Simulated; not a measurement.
**Bilayer MgTi3S6: surface electronic structure**

Aim: the bands that angle-resolved photoemission would see on bilayer MgTi3S6, and the vacuum level.

Main program and level: unnamed code; DFT, PBE, plane-wave PAW, default files, scalar-relativistic, in the first sound run; inputs show where later runs differ.

Report form: the programs' logs are mostly left out.

### Step 1. Starting point

The cell holds 10 atoms: 3 Ti, 6 S and 1 Mg. Its edges and angles: a = 3.496 Å, b = 3.496 Å, c = 19.148 Å, α = 90.0°, β = 90.0°, γ = 60.0°.

### Step 2. The crystal that the slab is cut from

The crystal itself, as given and without relaxation, is the reference for what the surface changes.

input.yaml

```yaml
crystal:
  lattice:
    - [3.4957780661, 0.0, 0.0]
    - [1.7475705126, 3.0281025344, 0.0]
    - [0.0005129958, 0.0015735075, 19.1476569439]
  atoms:
    - { symbol: Ti, position: [0.999992, 0.000367, 0.3416] }
    - { symbol: Ti, position: [0.000509, 0.003607, 0.655865] }
    - { symbol: Ti, position: [0.000156, 0.999747, 0.003775] }
    - { symbol: S, position: [0.666728, 0.666773, 0.090211] }
    - { symbol: S, position: [0.666583, 0.666896, 0.408781] }
    - { symbol: S, position: [0.666382, 0.664858, 0.728396] }
    - { symbol: S, position: [0.333256, 0.333387, 0.255307] }
    - { symbol: S, position: [0.332962, 0.331432, 0.58329] }
    - { symbol: S, position: [0.333455, 0.333202, 0.936636] }
    - { symbol: Mg, position: [0.999976, 3.4e-05, 0.172806] }
kpoints:
  mp_grid: { grid: [8, 8, 2] }
scf:
  occupations: { method: fermi_dirac, width: 0.05 }
  n_extra_bands: 4
hamiltonian:
  xc: pbe
  pseudopotentials: { kind: paw }
output:
  forces: true
  stress: true
```

Command:

```console
dft run input.yaml --threads 4 --pin off --max-ram 12288MiB --backend cpu --events-out ev --progress --plain --runs-dir out
```

Elapsed: 20 s, on 4 threads of Arm Neoverse V1, shared host; peak memory 0.78 GiB.

This step gave:

| Quantity | Value |
| --- | --- |
| free energy | -14848.2164 eV |
| energy at zero smearing | -14848.1824 eV |
| smearing term TS | 0.06816 eV |
| Fermi energy | 7.570 eV |
| symmetry operations | 1 |
| pressure | -0.7647 GPa |

The largest force, 0.37 eV/Å, shows that the atoms would still move at this level, mesh and basis.

### Step 3. Relaxation

System of this step: MgTi3S6. The cell holds 10 atoms: 6 S, 3 Ti and 1 Mg. Its edges and angles: a = 3.496 Å, b = 3.496 Å, c = 30.806 Å, α = 90.0°, β = 90.0°, γ = 60.0°. It derives from MgTi3S6. How the cell was made: sheets cut from a layered crystal; 2 sheets. Regions: L1, 1 atom (1 S); L2, 1 atom (1 Ti); L3, 1 atom (1 S); in, 2 atoms (1 Ti and 1 S); rest, 5 atoms (1 Mg, 3 S and 1 Ti). Vacuum lies along c.

The cut or typed positions aren't at rest, and spectra shift with geometry, so the relaxation comes first. A dipole correction cancels the field between unlike faces. A dispersion term is on, which sets the spacing of the sheets.

input.yaml

```yaml
crystal:
  lattice:
    - [3.495778066, 0.0, 0.0]
    - [1.747570513, 3.028102534, 0.0]
    - [0.0, 0.0, 30.8062184783]
  atoms:
    - { symbol: S, position: [0.666423776, 0.667628052, 0.75654266] }
    - { symbol: Ti, position: [0.999840369, 0.001064142, 0.714786197] }
    - { symbol: S, position: [0.333114122, 0.334039301, 0.661150637] }
    - { symbol: Mg, position: [0.999843446, 0.000643431, 0.609872002] }
    - { symbol: S, position: [0.666604781, 0.667339512, 0.558534941] }
    - { symbol: Ti, position: [4.255e-05, 0.000268597, 0.504810499] }
    - { symbol: S, position: [0.333349139, 0.333688709, 0.463080141] }
    - { symbol: S, position: [0.666299675, 0.6652365, 0.333648218] }
    - { symbol: Ti, position: [0.000434872, 0.00394781, 0.288566453] }
    - { symbol: S, position: [0.332896075, 0.331735098, 0.24345734] }
kpoints:
  mp_grid: { grid: [12, 12, 1] }
scf:
  occupations: { method: fermi_dirac, width: 0.05 }
  n_extra_bands: 10
hamiltonian:
  xc: pbe
  pseudopotentials: { kind: paw }
  dispersion: d3bj
output:
  forces: true
  write_potential: true
  volumetric_format: []
efield:
  axis: 3
  dipole_correction: true
relax:
  f_tol: 0.03
  max_steps: 45
```

It took 4.1 min on 4 threads; peak memory 1.2 GiB.

Step by step:

| step | energy less that of the first step (eV) | largest force component (eV/Å) |
| --- | --- | --- |
| 1 | 0.0000 | 0.5181 |
| 2 | -0.0634 | 0.1427 |
| 3 | -0.1031 | 0.0963 |
| 4 | -0.1464 | 0.0805 |
| 5 | -0.1850 | 0.0498 |
| 6 | -0.2021 | 0.0404 |
| 7 | -0.2030 | 0.0040 |

The atoms that moved most (Å):

| atom | dx | dy | dz | length |
| --- | --- | --- | --- | --- |
| S10 | 0.005 | 0.007 | 0.962 | 0.962 |
| Ti9 | -0.007 | -0.010 | 0.947 | 0.947 |
| S8 | 0.005 | 0.006 | 0.936 | 0.936 |
| Ti2 | -0.001 | -0.002 | -0.511 | 0.511 |
| S1 | 0.000 | -0.002 | -0.483 | 0.483 |
| S3 | 0.000 | -0.001 | -0.444 | 0.444 |
| Mg4 | 0.000 | -0.001 | -0.410 | 0.410 |
| S5 | -0.001 | -0.001 | -0.371 | 0.371 |

This step gave:

* free energy: -14851.8064 eV
* energy at zero smearing: -14851.7774 eV
* smearing term TS: 0.05799 eV
* Fermi energy: 2.593 eV
* work function, upper face: 5.375 eV
* work function, lower face: 5.753 eV

The relaxation ends 20 meV an atom lower, with a largest force component of 0.0040 eV/Å.

### Step 4. Bands by layer

This is the main run. States are solved along the surface zone's path and weighed by where they lie along the normal, since photoemission sees the top layers.

input.yaml

```yaml
crystal:
  lattice:
    - [3.495778066, 0.0, 0.0]
    - [1.747570513, 3.028102534, 0.0]
    - [0.0, 0.0, 30.8062184783]
  atoms:
    - { symbol: S, position: [0.666554148, 0.6671274116, 0.7408722947] }
    - { symbol: Ti, position: [0.9999042707, 0.0005479948, 0.6981971361] }
    - { symbol: S, position: [0.3332013917, 0.3338604373, 0.6467385049] }
    - { symbol: Mg, position: [0.9998587114, 0.0004721038, 0.5965757763] }
    - { symbol: S, position: [0.6665351583, 0.6671481395, 0.5464905991] }
    - { symbol: Ti, position: [-0.0001240315, 0.0004415833, 0.4950286075] }
    - { symbol: S, position: [0.3332035911, 0.3338878988, 0.4525614435] }
    - { symbol: S, position: [0.6665835645, 0.6672788661, 0.3640183016] }
    - { symbol: Ti, position: [-7.97238e-05, 0.0007677792, 0.3192920861] }
    - { symbol: S, position: [0.3332117246, 0.3340589375, 0.2746743382] }
kpoints:
  mp_grid: { grid: [12, 12, 1] }
scf:
  occupations: { method: fermi_dirac, width: 0.05 }
  n_extra_bands: 11
hamiltonian:
  xc: pbe
  pseudopotentials: { kind: paw }
output:
  forces: true
  write_potential: true
  volumetric_format: []
  efg: { contact_densities: true }
  dos:
    projected: true
    de: 0.05
    e_range: [-30, 12]
    method: { smearing: { sigma: 0.15, scheme: gaussian } }
  eigenstates:
    kpoints:
      - [-0.33333333, 0.33333333, 0.0]
      - [-0.36666667, 0.31666667, 0.0]
      - [-0.4, 0.3, 0.0]
      - [-0.43333333, 0.28333333, 0.0]
      - [-0.46666667, 0.26666667, 0.0]
      - [0.5, 0.25, 0.0]
      # [... 40 more points ...]
      - [-0.36666667, 0.26666667, 0.0]
      - [-0.35, 0.3, 0.0]
    e_range: [-8.0, 4.0]
    unfold:
      supercell_matrix: [[1, 0, 0], [0, 1, 0], [0, 0, 1]]
      layers:
        axis: 3
        edges: [0.14483, 0.342572, 0.439368, 0.576179, 0.672467, 0.870716]
efield:
  axis: 3
  dipole_correction: true
```

The job ended after 74 s (4 threads; peak memory 1.4 GiB; 4.9 min of CPU time).

Numbers from this step:

```
free energy                                    : -14848.1516 eV
energy at zero smearing                        : -14848.1226 eV
Fermi energy                                   : 2.596 eV
zero of energy                                 : Fermi level
share of occupied states in no projected shell : 0.012 of the occupied states in the window
DOS at the Fermi level                         : 7.010 states/eV/cell
```

A(k,E), total over k along the path and E. Zero: Fermi level.

Ten even steps from '0' (0.16 eV⁻¹) to '9' (8.11 eV⁻¹), each cell a mean:
```
333444332210001222222333344333
455555433221112233344567765544
776655555433223455556665667777
766666667777677776543211123567
122333445568987544333222233321
000011111124542222233333321000
000000112343234322111111100000
000011112322322222221111000000
001111123345664321223333221100
332223445553335555322222233333
555566665433223445666666555555
345665445555555554445566666543
444433455556765566544333333444
554446665443334445666555544455
665565433322112333333333444456
444543343111111133323322235544
223222321111111112222344444422
222222100000000000111111111122
432221000000000000011000000123
122211111100000111112211112221
000000000011111000000122221100
000000000000000000000000000000
```
Columns: k along the path (Å⁻¹) from 0 to 2.83; rows upwards: E (eV) from -7.7 to 2.03.

A(k,E), top over k along the path and E. Zero: Fermi level.

Ten even steps from '_' (0.03 eV⁻¹) to '@' (2.47 eV⁻¹), each cell a mean:
```
==============----::..______..::----::::::--------==========
::::--====--::::....__________......::::--==++****++==--::::
####**++++++======--::......::--==++++**######****##%%%%####
@@%%##********######********######**++==--::......::::++##@@
::::----====++++**##%%@@@@@@%%**++==--::::........--==--::::
______................::::::::..::::--============--..______
______________________......____________..........__________
____________________..........______________________________
______________....::==++++++==--::..________________________
________....----==++++--::--==++++++==::::..........________
------==++++****++==--::::::::----==******++++++++++==------
====++****++--::----::::::::::----::::--====++++++****++====
++++==--::::::====----++**++----==++--::::::::::::::--==++++
==--------==++==::::----::----::::--++++==----------------==
------::----......::..______..::::....::::::::::::::::::----
----::::::::::::::..__________....::::............::::------
..........................................::::::::::::::....
______..__________________________________....______________
..________________________________________________________..
____________________________________________________________
____________________________________________________________
____________________________________________________________
```
Columns: k along the path (Å⁻¹) from 0 to 2.83; rows upwards: E (eV) from -7.7 to 2.03.

A(k,E), middle over k along the path and E. Zero: Fermi level.

Ten even steps from '_' (0.06 eV⁻¹) to '@' (2.60 eV⁻¹), each cell a mean:
```
--==========--::::::..______..::::::....::--------========--
::::--====----::........__..........::::--==++****++==--::::
####**++++++++======--::::::----==++****######****##%%%%%%##
@@%%####******####****++++++**######++==--::......::--++%%@@
::::--======++****##%%@@@@@@%%##++==--::::........--==--::::
______..............::::::::::..::::--------------::..______
__________________................________......____________
____________________..::::::....____________________________
______________....::==##%%##++--::..________________________
________....::--==****==--==****++++--::..............______
::::::::--==++++++====::::::--======++****++======--::::::::
::::--======----====--::::::--====--------========++==--::::
--------::::--++++++++##%%%%**++****++==--------------==----
----------==++++==++++++==++++++======++++++++++++==--------
++==----++++==------::......::------------------====--====++
++++++**++======--::..______....--==----::::::::::--++++++++
::--==------==--::..............::------------======++++--::
==----::::--::______________________::::::::..........::--==
++==------....______________________..::::..________....--++
::::--::::..........__________........::----::....::::----::
____________________..........____________::------::::..____
______________________________________________..____________
```
Columns: k along the path (Å⁻¹) from 0 to 2.83; rows upwards: E (eV) from -7.7 to 2.03.

A(k,E), bottom over k along the path and E. Zero: Fermi level.

Ten even steps from '_' (0.01 eV⁻¹) to '@' (2.23 eV⁻¹), each cell a mean:
```
::::::::::::::::::....________....::------::::::::::::::::::
@@@@@@@@@@%%##**++====--::--====++**####%%%%%%%%%%%%@@@@@@@@
**######************==========****++==========++++++++******
--------====++++**##@@@@##@@@@##++==--::::::::::::==++==----
________..........::::**@@**--::::----============::....____
______________......::**##**--::..................__________
__________..::----++%%++--++##**==--::....__________________
______..::--::::==++==::::::============--::......__________
....::----..::--==--....__....--::::--==********++--::......
****++--::--==----..............--::....::::----==++++++****
####********====--::::::::::::::--==--====++++++++******####
::--==****++==++++++**%%%%%%**++++++**++++++++++++++**++--::
::--==----==++==--====------====----====--::::::::::::----::
**++----==++++++==--::........--==++====----------------++**
**++++++==--::::::::::::::::::::::::------::::..::::::--++**
............____..................____..::--......::::--::..
__________________________________________..::----::..______
____________________________________________________________
____________________________________________________________
____________________________________________________________
____________________________________________________________
____________________________________________________________
```
Columns: k along the path (Å⁻¹) from 0 to 2.83; rows upwards: E (eV) from -7.7 to 2.03.

Peaks of A(k,E) at the labelled points: for each region the eleven nearest the zero at most, each over 6 % of that point's highest, and the highest may be left out; weight and spread sum the levels within three half widths or 0.3 eV, so near peaks share levels. Peaks of the spectral function, the first 40 of 95 rows:

```
point  weight on  E (eV)  A (1/eV)  weight near the peak  rms spread of levels (eV)
    K      total   -6.12     4.102                     4                       0.27
    K      total   -5.74     2.728                     3                      0.194
    K      total   -4.84     4.305                     4                       0.25
    K      total   -4.24     7.244                     5                      0.101
    K      total   -3.58     4.167                     3                      0.263
    K      total   -2.76      5.01                     5                      0.194
    K      total   -2.52     5.027                     5                      0.194
    K      total    0.62     7.937                     7                      0.172
    K      total    1.36     4.654                     5                      0.244
    K      total    2.02     3.894                     2                      0.016
    K        top   -6.12     0.359                 0.291                      0.249
    K        top   -5.74      0.27                 0.245                      0.191
    K        top   -4.84     0.999                 0.577                      0.153
    K        top    -4.2     1.474                 1.098                       0.27
    K        top   -3.54     1.652                 0.936                      0.057
    K        top    -2.8      1.66                 0.948                      0.013
    K        top     0.6     2.906                 2.587                      0.182
    K        top    2.04     1.577                 0.851                      0.011
    K     middle   -6.12     1.783                 1.802                      0.274
    K     middle   -5.74     1.208                 1.353                      0.197
    K     middle   -4.88     1.681                 1.523                      0.256
    K     middle   -4.34      1.59                 1.838                      0.302
    K     middle    -3.6     1.226                 0.856                       0.24
    K     middle   -2.82     1.031                 0.705                      0.173
    K     middle    0.58     3.233                 2.838                      0.182
    K     middle       2     1.519                 0.871                      0.011
    K     bottom   -4.16     2.257                  1.79                      0.189
    K     bottom    -2.4     2.393                 1.925                      0.148
    K     bottom     0.8     1.742                  2.67                      0.284
    K     bottom    1.38      2.92                 1.771                      0.047
    Γ      total   -6.98     1.695                     1                          0
    Γ      total   -5.44     1.861                     1                          0
    Γ      total   -4.58     2.125                     1                          0
    Γ      total    -3.6     7.284                     7                      0.242
    Γ      total   -3.12     5.024                     7                      0.242
    Γ      total   -2.44     2.775                     1                          0
    Γ      total   -1.72     6.173                     4                      0.078
    Γ      total    -1.1     2.848                     3                      0.265
    Γ      total     0.1      9.68                    10                      0.277
    Γ      total    1.14     2.468                     2                       0.29
```

The DOS has structure finer than the step of the table below, so its rows give means over 1 eV, whole bins alone (the curve runs from -17.2 to 1.82 eV). Peaks (eV: height): total -3.9: 10.8, -2.7: 13.3, 0.6: 11.7, 1.2: 14.6; S 3p -6.7: 3.71, -5.0: 6.10, -4.0: 8.21, -2.7: 9.82; Ti 3d -3.0: 3.28, 0.6: 9.47, 1.2: 12.6; S 3s -13.9: 4.66, -12.5: 6.52, -12.1: 7.09; Ti 4s -14.6: 0.314, -12.9: 0.570, -6.7: 0.206, -5.5: 0.348.

* holds the states left over by the projection beside any projected weight of its own, shared among the starred shells. Table of DOS by E, zero at the Fermi level; means over each step; 7 of 8 lines; values in states/eV/cell:

| E (eV) | total | S 3p | Ti 3d | S 3s | Ti 4s | Ti 4p* | Mg 3s |
| --- | --- | --- | --- | --- | --- | --- | --- |
| -16 | 0.00334 | 2.2e-5 | 0 | 0.00191 | 6.1e-4 | 7.7e-6 | 7.8e-4 |
| -15 | 0.936 | 0.0124 | 0.00926 | 0.630 | 0.152 | 0.00282 | 0.128 |
| -14 | 3.16 | 0.0320 | 0.116 | 2.71 | 0.217 | 0.00923 | 0.0705 |
| -13 | 3.75 | 0.0657 | 0.173 | 3.03 | 0.442 | 0.0204 | 0.0117 |
| -12 | 4.15 | 0.0540 | 0.301 | 3.66 | 0.103 | 0.0220 | 3.4e-4 |
| -11 | 4.2e-5 | 0 | 0 | 3.8e-5 | 0 | 0 | 0 |
| -10 | 0 | 0 | 0 | 0 | 0 | 0 | 0 |
| -9 | 0 | 0 | 0 | 0 | 0 | 0 | 0 |
| -8 | 3.8e-4 | 2.8e-4 | 2.5e-5 | 0 | 1.9e-5 | 2.5e-6 | 5.0e-5 |
| -7 | 2.22 | 1.64 | 0.166 | 0.0655 | 0.0949 | 0.0177 | 0.225 |
| -6 | 1.99 | 1.60 | 0.150 | 0.0496 | 0.115 | 0.0282 | 0.0444 |
| -5 | 6.22 | 4.84 | 0.832 | 0.122 | 0.279 | 0.0955 | 0.0268 |
| -4 | 8.86 | 6.73 | 1.71 | 0.115 | 0.141 | 0.119 | 0.0113 |
| -3 | 10.3 | 7.45 | 2.35 | 0.177 | 0.127 | 0.152 | 0.0146 |
| -2 | 4.95 | 3.93 | 0.819 | 0.0806 | 0.0302 | 0.0725 | 0.00279 |
| -1 | 1.48 | 1.21 | 0.234 | 0.0133 | 0.00326 | 0.0190 | 7.4e-4 |
| 0 | 6.04 | 0.853 | 4.81 | 0.0622 | 0.0453 | 0.177 | 0.0362 |
| 1 | 11.1 | 1.29 | 9.37 | 0.0712 | 0.0690 | 0.186 | 0.0757 |

[end of part 1 of 2]

[Logs are printed without paths, hosts, clocks, repeated set-up lines and the standing remarks that a program may print on its own settings, such as how far it seeks lower states.]

[Hosts, paths, dates, database ids (printed as entryN), source tags and the programs' standing remarks are cut or masked in the printed files.]

[Maps of the electrostatic potential energy from the program leave out the sawtooth potential of an applied field or a dipole correction, so their vacuum need not be flat; work functions include it.]
